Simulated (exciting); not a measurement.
# Electron–core-hole interaction in the K L₂,₃ spectrum of KF (Carobbiite)

Wanted: the near-edge spectrum and the bound core excitons at the K L₂,₃ edge of KF (Carobbiite).

Method: X-ray absorption, core-level Bethe-Salpeter equation, exchange and statically screened direct term, Tamm-Dancoff, all-electron LAPW+lo LDA, spinor conduction states, in exciting sodium.

## (1) The starting structure

The structure is cubic, space group Fm-3m (No. 225). Conventional cell: a = 5.344 Å, b = 5.344 Å, c = 5.344 Å, α = 90.00°, β = 90.00°, γ = 90.00°. Nearest to K lie 6 F at 2.67 Å. F has 6 K at 2.67 Å nearest. Farther neighbours and most contacts between anions are not listed.

As a file:

```cif
data_structure
_symmetry_space_group_name_H-M 'P 1'
_symmetry_Int_Tables_number 1
_cell_length_a 3.7786
_cell_length_b 3.7786
_cell_length_c 3.7786
_cell_angle_alpha 60.000
_cell_angle_beta 60.000
_cell_angle_gamma 60.000
_cell_volume 38.15
loop_
_atom_site_label
_atom_site_type_symbol
_atom_site_fract_x
_atom_site_fract_y
_atom_site_fract_z
_atom_site_occupancy
K1 K 0.00000 0.00000 0.00000 1
F2 F 0.50000 0.50000 0.50000 1
```

Differences between curves are given as r.m.s. difference over r.m.s. height.

## (2) The self-consistent potential

The species files are the program's own, with muffin-tin radii set in the input.

The input, input.xml:

```
<input>
  <title>KF</title>
  <structure speciespath="." autormt="false" epslat="1.0e-5">
    <crystal>
      <basevect>0.0000000000 5.0490647452 5.0490647452</basevect>
      <basevect>5.0490647452 0.0000000000 5.0490647452</basevect>
      <basevect>5.0490647452 5.0490647452 0.0000000000</basevect>
    </crystal>
    <species speciesfile="K.xml" rmt="2.464">
      <atom coord="0.0000000000 0.0000000000 0.0000000000"/>
    </species>
    <species speciesfile="F.xml" rmt="2.300">
      <atom coord="0.5000000000 0.5000000000 0.5000000000"/>
    </species>
  </structure>
  <groundstate do="fromscratch" xctype="LDA_PW" ngridk="4 4 4" rgkmax="7" gmaxvr="14" nempty="8" swidth="0.001" maxscl="100" epsengy="1e-5">
    <spin spinorb="true"/>
  </groundstate>
</input>
```

Command:

```
> OMP_NUM_THREADS=1 mpirun -n 8 exciting
```

Numbers of over 12 decimals in the logs are rounded to 6 here.

The program printed:

```text
EXCITING SODIUM started
********************************************************************************
* Ground-state run starting from atomic densities                              *
********************************************************************************
+ Starting initialization                                                      +
[... lattice and species ...]
 Spin treatment                             :    spin-polarised
 Spin-orbit coupling is included
[...]
+ Self-consistent loop stopped                                                 +
 STATE.OUT is written
********************************************************************************
* Groundstate module stopped                                                   *
********************************************************************************
 Total time spent (seconds)                 :        20.81
- CAUTION! Warnings have been written in file WARNING.OUT !                    -
| EXCITING SODIUM stopped                                                      =
[key lines of the parts left out:]
Total energy                               :      -700.08158170
Fermi energy                               :        -0.08546322
```

Run time: 22 s. Hardware: 8 MPI ranks of Arm Neoverse V2, shared host.

The warnings file holds hints only, no warning.

The mesh shows a gap of 5.79 eV. Core levels (Dirac, from the valence top):

| atom | level | energy (eV) |
| --- | --- | --- |
| K | 1s1/2 | -3501.5 |
| K | 2s1/2 | -342.5 |
| K | 2p1/2 | -272.2 |
| K | 2p3/2 | -269.4 |
| F | 1s1/2 | -646.0 |

## (3) A richer basis for the empty states

Each species file gets more local orbitals, built from u and its energy derivative at 0.15 Ha and u at 0.9 Ha.

input.xml is that of step 2.

The input, SPECIES.xml, added lines:

```
<lo l="L">  <!-- L = 0, 1, 2 -->
  <wf matchingOrder="0" trialEnergy="0.1500" searchE="false"/>
  <wf matchingOrder="1" trialEnergy="0.1500" searchE="false"/>
  <wf matchingOrder="0" trialEnergy="0.9000" searchE="false"/>
</lo>
```

Command:

```
> OMP_NUM_THREADS=1 mpirun -n 8 exciting
```

The program printed:

```text
EXCITING SODIUM started
********************************************************************************
* Ground-state run starting from atomic densities                              *
********************************************************************************
+ Starting initialization                                                      +
[... lattice and species ...]
 Spin treatment                             :    spin-polarised
 Spin-orbit coupling is included
[...]
+ Self-consistent loop stopped                                                 +
 STATE.OUT is written
********************************************************************************
* Groundstate module stopped                                                   *
********************************************************************************
 Total time spent (seconds)                 :        21.12
- CAUTION! Warnings have been written in file WARNING.OUT !                    -
| EXCITING SODIUM stopped                                                      =
[key lines of the parts left out:]
Total energy                               :      -700.08225456
Fermi energy                               :        -0.08525492
```

Wall time 22 s (8 MPI ranks).

Against the first ground state the total energy moves by -9 meV an atom and the gap by -0.01 eV.

## (4) Screening, kernels and BSE for K atom 1

The absorber has 6 F at 2.67 Å (octahedral, site symmetry m-3m).

input.xml: that of step 3 with these lines changed.

```diff
@@ -15,5 +15,21 @@
   </structure>
-  <groundstate do="fromscratch" xctype="LDA_PW" ngridk="4 4 4" rgkmax="7" gmaxvr="14" nempty="8" swidth="0.001" maxscl="100" epsengy="1e-5">
+  <groundstate do="skip" xctype="LDA_PW" ngridk="4 4 4" rgkmax="7" gmaxvr="14" nempty="8" swidth="0.001" maxscl="100" epsengy="1e-5">
     <spin spinorb="true"/>
   </groundstate>
+  <xs xstype="BSE" ngridk="2 2 2" ngridq="2 2 2" vkloff="0.097 0.273 0.493" rgkmax="7" nempty="16" gqmax="4.5" lmaxapwwf="5" lmaxemat="3" broad="0.00919" tevout="true">
+    <energywindow intv="9.670 10.731" points="346"/>
+    <screening screentype="full" nempty="42"/>
+    <BSE xas="true" xasspecies="1" xasatom="1" xasedge="L23" bsetype="singlet" nstlxas="1 24"/>
+    <qpointset>
+      <qpoint>0 0 0</qpoint>
+    </qpointset>
+    <plan>
+      <doonly task="xsgeneigvec"/>
+      <doonly task="writepmatxs"/>
+      <doonly task="scrgeneigvec"/>
+      <doonly task="scrwritepmat"/>
+      <doonly task="screen"/>
+      <doonly task="scrcoulint"/>
+    </plan>
+  </xs>
 </input>
```

The input, input.xml for the exchange start (cutoff and plan only):

```
  gqmax="5.5"
  <plan>
    <doonly task="exccoulint"/>
  </plan>
```

The input, input.xml for the last start (plan only):

```
  <plan>
    <doonly task="bse"/>
  </plan>
```

Command:

```
> OMP_NUM_THREADS=1 mpirun -n 8 exciting
> OMP_NUM_THREADS=1 mpirun -n 8 exciting
> OMP_NUM_THREADS=8 exciting
```

The program printed:

```text
| EXCITING SODIUM started for task xsgeneigvec ( 301)                          =
One-shot GS runs for BSE calculations
One-shot GS runs for k+qmt/2 grids
Info(xsgeneigvec): Generating eigenvectors for Q-point      1
Info(xsgeneigvec): Generation of eigenvectors finished
| EXCITING SODIUM started for task writepmatxs ( 320)                          =
Info(writepmatxs): Momentum matrix elements finished
| EXCITING SODIUM started for task scrgeneigvec ( 401)                         =
One-shot GS runs for BSE calculations
One-shot GS runs for k+qmt/2 grids
[...]
Info(setup_bse_block): Setting up RR part of hamiltonian
Info(setup_bse_block): Singlet spin state
Info(bse): Diagonalizing RR Hamiltonian (TDA)
Info(bse): Invoking Lapack routine ZHEEVR
      1152 eigen solutions found in the interval:
         i1=       1 i2=    1152
Info(bse): Writing excition energies and oscillator strengths to text file.
Info(makespectrum_dist): Making spectrum using formula for coupling with time reversed AR basis.
Info(makespectrum_dist): Using formalism for vanishing momentum transfer.
Info(writederived): Writing quantities derived from the macroscopic dielectric function.
Info(bselauncher): Spectrum finished for iqmt=  1
Info(bselauncher): All done for BSE type singlet
```

Run time: 18 min. Hardware: 8 MPI ranks.

WARNINGS.OUT says: Warning(modbse): BSE calculation of spin-unpolarized systems is experimental.

Wall time by task: xsgeneigvec 2.9 s, writepmatxs 1.8 s, scrgeneigvec 2.1 s, scrwritepmat 1.2 s, screen 9.7 s, scrcoulint 6.7 s, exccoulint 17 min, bse 0.97 s.

The K L₂,₃ spectrum of K atom 1 (energy from the Kohn–Sham onset, core level to the lowest empty state found on the meshes used, 275.12 eV; the ground-state mesh sets it, and the shifted mesh has its lowest transition 1.18 eV above it; Im ε scaled to the maximum of the singlet run; cut below the end of the band set):

| E (eV) | Im ε |
| --- | --- |
| -4.75 | 0.01 |
| -4.50 | 0.02 |
| -4.25 | 0.02 |
| -4.00 | 0.03 |
| -3.75 | 0.03 |
| -3.50 | 0.04 |
| -3.25 | 0.06 |
| -3.00 | 0.11 |
| -2.75 | 0.21 |
| -2.50 | 0.42 |
| -2.25 | 0.49 |
| -2.00 | 0.33 |
| -1.75 | 0.32 |
| -1.50 | 0.51 |
| -1.25 | 0.97 |
| -1.00 | 0.63 |
| -0.75 | 0.29 |
| -0.50 | 0.20 |
| -0.25 | 0.17 |
| 0.00 | 0.22 |
| 0.25 | 0.42 |
| 0.50 | 0.64 |
| 0.75 | 0.41 |
| 1.00 | 0.33 |
| 1.25 | 0.43 |
| 1.50 | 0.77 |
| 1.75 | 0.58 |
| 2.00 | 0.41 |
| 2.25 | 0.40 |
| 2.50 | 0.29 |
| 2.75 | 0.23 |
| 3.00 | 0.15 |
| 3.25 | 0.12 |
| 3.50 | 0.13 |
| 3.75 | 0.12 |
| 4.00 | 0.13 |
| 4.25 | 0.15 |
| 4.50 | 0.15 |
| 4.75 | 0.14 |
| 5.00 | 0.16 |
| 5.25 | 0.14 |
| 5.50 | 0.13 |
| 5.75 | 0.10 |
| 6.00 | 0.10 |
| 6.25 | 0.09 |
| 6.50 | 0.08 |
| 6.75 | 0.07 |
| 7.00 | 0.08 |
| 7.25 | 0.08 |
| 7.50 | 0.09 |
| 7.75 | 0.10 |
| 8.00 | 0.13 |
| 8.25 | 0.10 |
| 8.50 | 0.07 |
| 8.75 | 0.08 |
| 9.00 | 0.10 |
| 9.25 | 0.10 |
| 9.50 | 0.10 |
| 9.75 | 0.08 |
| 10.00 | 0.07 |
| 10.25 | 0.06 |
| 10.50 | 0.06 |
| 10.75 | 0.07 |
| 11.00 | 0.06 |
| 11.25 | 0.05 |
| 11.50 | 0.05 |
| 11.75 | 0.07 |
| 12.00 | 0.09 |
| 12.25 | 0.11 |
| 12.50 | 0.13 |
| 12.75 | 0.11 |
| 13.00 | 0.09 |
| 13.25 | 0.08 |
| 13.50 | 0.06 |
| 13.75 | 0.04 |
| 14.00 | 0.05 |
| 14.25 | 0.05 |
| 14.50 | 0.07 |
| 14.75 | 0.08 |
| 15.00 | 0.07 |
| 15.25 | 0.08 |
| 15.50 | 0.10 |
| 15.75 | 0.09 |
| 16.00 | 0.07 |
| 16.25 | 0.05 |
| 16.50 | 0.03 |
| 16.75 | 0.03 |

Maxima (height): -2.3 eV (0.54), -1.2 eV (1.00), 0.4 eV (0.65), 1.5 eV (0.80), 4.4 eV (0.15), 5.0 eV (0.17) and 8.0 eV (0.13); 2 lower ones aren't listed.

The Hamiltonian has 1152 rows. The lowest groups of eigenvalues and the brightest ones, on the scale above (the program counts from the shifted mesh's onset, 1.18 eV higher). Core spinors bring spin-forbidden partners, so dark means forbidden by spin or by symmetry, and the shifted mesh splits states that symmetry would keep together:

| energy (eV) | states within 10 meV | relative strength |
| --- | --- | --- |
| -2.847 | 1 | dark |
| -2.795 | 2 | 0.026 |
| -2.783 | 1 | 0.015 |
| -2.718 | 3 | 1.5e-4 |
| -2.706 | 4 | 2.3e-4 |
| -2.695 | 1 | 1.0e-4 |
| -2.604 | 3 | 0.098 |
| -2.353 | 2 | 0.81 |
| -1.228 | 1 | 0.77 |
| -1.213 | 1 | 0.89 |
| -1.179 | 1 | 0.90 |
| 0.449 | 2 | 1.00 |
| 1.538 | 1 | 0.57 |
| 1.566 | 1 | 0.57 |

## (5) Independent particles

input.xml: that of step 4 with these lines changed.

```diff
@@ -21,3 +21,3 @@
     <screening screentype="full" nempty="42"/>
-    <BSE xas="true" xasspecies="1" xasatom="1" xasedge="L23" bsetype="singlet" nstlxas="1 24"/>
+    <BSE xas="true" xasspecies="1" xasatom="1" xasedge="L23" bsetype="IP" nstlxas="1 24"/>
     <qpointset>
@@ -26,8 +26,3 @@
     <plan>
-      <doonly task="xsgeneigvec"/>
-      <doonly task="writepmatxs"/>
-      <doonly task="scrgeneigvec"/>
-      <doonly task="scrwritepmat"/>
-      <doonly task="screen"/>
-      <doonly task="scrcoulint"/>
+      <doonly task="bse"/>
     </plan>
```

Command:

```
> OMP_NUM_THREADS=8 exciting
```

The program printed:

```text
| EXCITING SODIUM started for task bse ( 445)                                  =
Info(bselauncher): Init time:    0.319507
Info(bselauncher): Setting up and diagonalizing BSE Hamiltonian.
Info(bselauncher): Using momentum transfer vectors from list :   1 to  1
Info(bselauncher): Distributing qmt-points over   1 processes.
Info(bselauncher): BSE type: IP
Info(bselauncher): Momentum transfer list index: iqmt=  1
Info(bselauncher): Momentum transfer: vqmtl=   0.000   0.000   0.000
Info(bse): Inspecting occupations...
Info(setranges_modxs): Number of non-reduced k-points:        8
[...]
highest unoccupied state:  40
  Opening gap with a scissor of:      0.000/H      0.000/eV
Info(select_transitions): Number of participating transitions:    1152
Info(bse): Selecting transitions...
Info(bse):bsegap (eV):   276.301307
Info(bse): IP requested, nothing much to do
Info(bse): Writing excition energies and oscillator strengths to text file.
Info(makespectrum_dist): Making spectrum using formula for coupling with time reversed AR basis.
Info(makespectrum_dist): Using formalism for vanishing momentum transfer.
Info(writederived): Writing quantities derived from the macroscopic dielectric function.
Info(bselauncher): Spectrum finished for iqmt=  1
Info(bselauncher): All done for BSE type IP
```

Elapsed: 1.5 s, on 8 threads.

Maxima (height): 5.9 eV (0.34), 6.8 eV (0.40), 7.8 eV (0.52), 8.8 eV (0.38) and 9.6 eV (0.35); 8 lower ones aren't listed. Against the singlet run the r.m.s. difference is 110 %. Moving the earlier curve by +8.0 eV leaves 53 %. The highest maximum lies at 7.8 eV (0.52), against -1.2 eV (1.00).

## (6) Exchange alone

input.xml: that of step 5 with these lines changed.

```diff
@@ -21,3 +21,3 @@
     <screening screentype="full" nempty="42"/>
-    <BSE xas="true" xasspecies="1" xasatom="1" xasedge="L23" bsetype="IP" nstlxas="1 24"/>
+    <BSE xas="true" xasspecies="1" xasatom="1" xasedge="L23" bsetype="RPA" nstlxas="1 24"/>
     <qpointset>
```

Command:

```
> OMP_NUM_THREADS=8 exciting
```

The program printed:

```text
| EXCITING SODIUM started for task bse ( 445)                                  =
Info(bselauncher): Init time:    0.322973
Info(bselauncher): Setting up and diagonalizing BSE Hamiltonian.
Info(bselauncher): Using momentum transfer vectors from list :   1 to  1
Info(bselauncher): Distributing qmt-points over   1 processes.
Info(bselauncher): BSE type: RPA
Info(bselauncher): Momentum transfer list index: iqmt=  1
Info(bselauncher): Momentum transfer: vqmtl=   0.000   0.000   0.000
Info(bse): Inspecting occupations...
Info(setranges_modxs): Number of non-reduced k-points:        8
[...]
Info(setup_bse_block): Setting up RR part of hamiltonian
Info(setup_bse_block): Using RPA approximation
Info(bse): Diagonalizing RR Hamiltonian (TDA)
Info(bse): Invoking Lapack routine ZHEEVR
      1152 eigen solutions found in the interval:
         i1=       1 i2=    1152
Info(bse): Writing excition energies and oscillator strengths to text file.
Info(makespectrum_dist): Making spectrum using formula for coupling with time reversed AR basis.
Info(makespectrum_dist): Using formalism for vanishing momentum transfer.
Info(writederived): Writing quantities derived from the macroscopic dielectric function.
Info(bselauncher): Spectrum finished for iqmt=  1
Info(bselauncher): All done for BSE type RPA
```

The job ended after 1.5 s (8 threads).

Maxima (height): 8.1 eV (0.36), 9.0 eV (0.35), 11.0 eV (0.35), 12.5 eV (0.34) and 16.0 eV (0.35); 8 lower ones aren't listed. The spectrum differs from the independent-particle run by 38 % r.m.s. The highest maximum lies at 8.1 eV (0.36), against 7.8 eV (0.52).

## (7) Direct term alone

input.xml: that of step 6 with these lines changed.

```diff
@@ -21,3 +21,3 @@
     <screening screentype="full" nempty="42"/>
-    <BSE xas="true" xasspecies="1" xasatom="1" xasedge="L23" bsetype="RPA" nstlxas="1 24"/>
+    <BSE xas="true" xasspecies="1" xasatom="1" xasedge="L23" bsetype="triplet" nstlxas="1 24"/>
     <qpointset>
```

Command:

```
> OMP_NUM_THREADS=8 exciting
```

The program printed:

```text
| EXCITING SODIUM started for task bse ( 445)                                  =
Info(bselauncher): Init time:    0.322913
Info(bselauncher): Setting up and diagonalizing BSE Hamiltonian.
Info(bselauncher): Using momentum transfer vectors from list :   1 to  1
Info(bselauncher): Distributing qmt-points over   1 processes.
Info(bselauncher): BSE type: triplet
Info(bselauncher): Momentum transfer list index: iqmt=  1
Info(bselauncher): Momentum transfer: vqmtl=   0.000   0.000   0.000
Info(bse): Inspecting occupations...
[...]
Info(setup_bse_block): Setting up RR part of hamiltonian
Info(setup_bse_block): Triplet spin state
Info(bse): Diagonalizing RR Hamiltonian (TDA)
Info(bse): Invoking Lapack routine ZHEEVR
      1152 eigen solutions found in the interval:
         i1=       1 i2=    1152
Info(bse): Writing excition energies and oscillator strengths to text file.
Info(makespectrum_dist): Making spectrum using formula for coupling with time reversed AR basis.
Info(makespectrum_dist): Using formalism for vanishing momentum transfer.
Info(writederived): Writing quantities derived from the macroscopic dielectric function.
Info(bselauncher): Spectrum finished for iqmt=  1
Info(bselauncher): All done for BSE type triplet
```

Wall time 1.5 s (8 threads).

Maxima (height): -2.7 eV (1.48), -1.6 eV (0.97), 0.2 eV (0.63), 1.3 eV (0.47) and 12.4 eV (0.10). Against the singlet run the r.m.s. difference is 91 %. The highest maximum lies at -2.7 eV (1.48), against -1.2 eV (1.00).

(Part 1 of 2 ends here.)

[Banner, clock and machine lines of the logs are left out without a mark of their own.]

[Logs are printed without paths, hosts, clocks, repeated set-up lines and the standing remarks that a program may print on its own settings, such as how far it seeks lower states.]

[Hosts, paths, dates, database ids (printed as entryN), source tags and the programs' standing remarks are cut or masked in the printed files.]
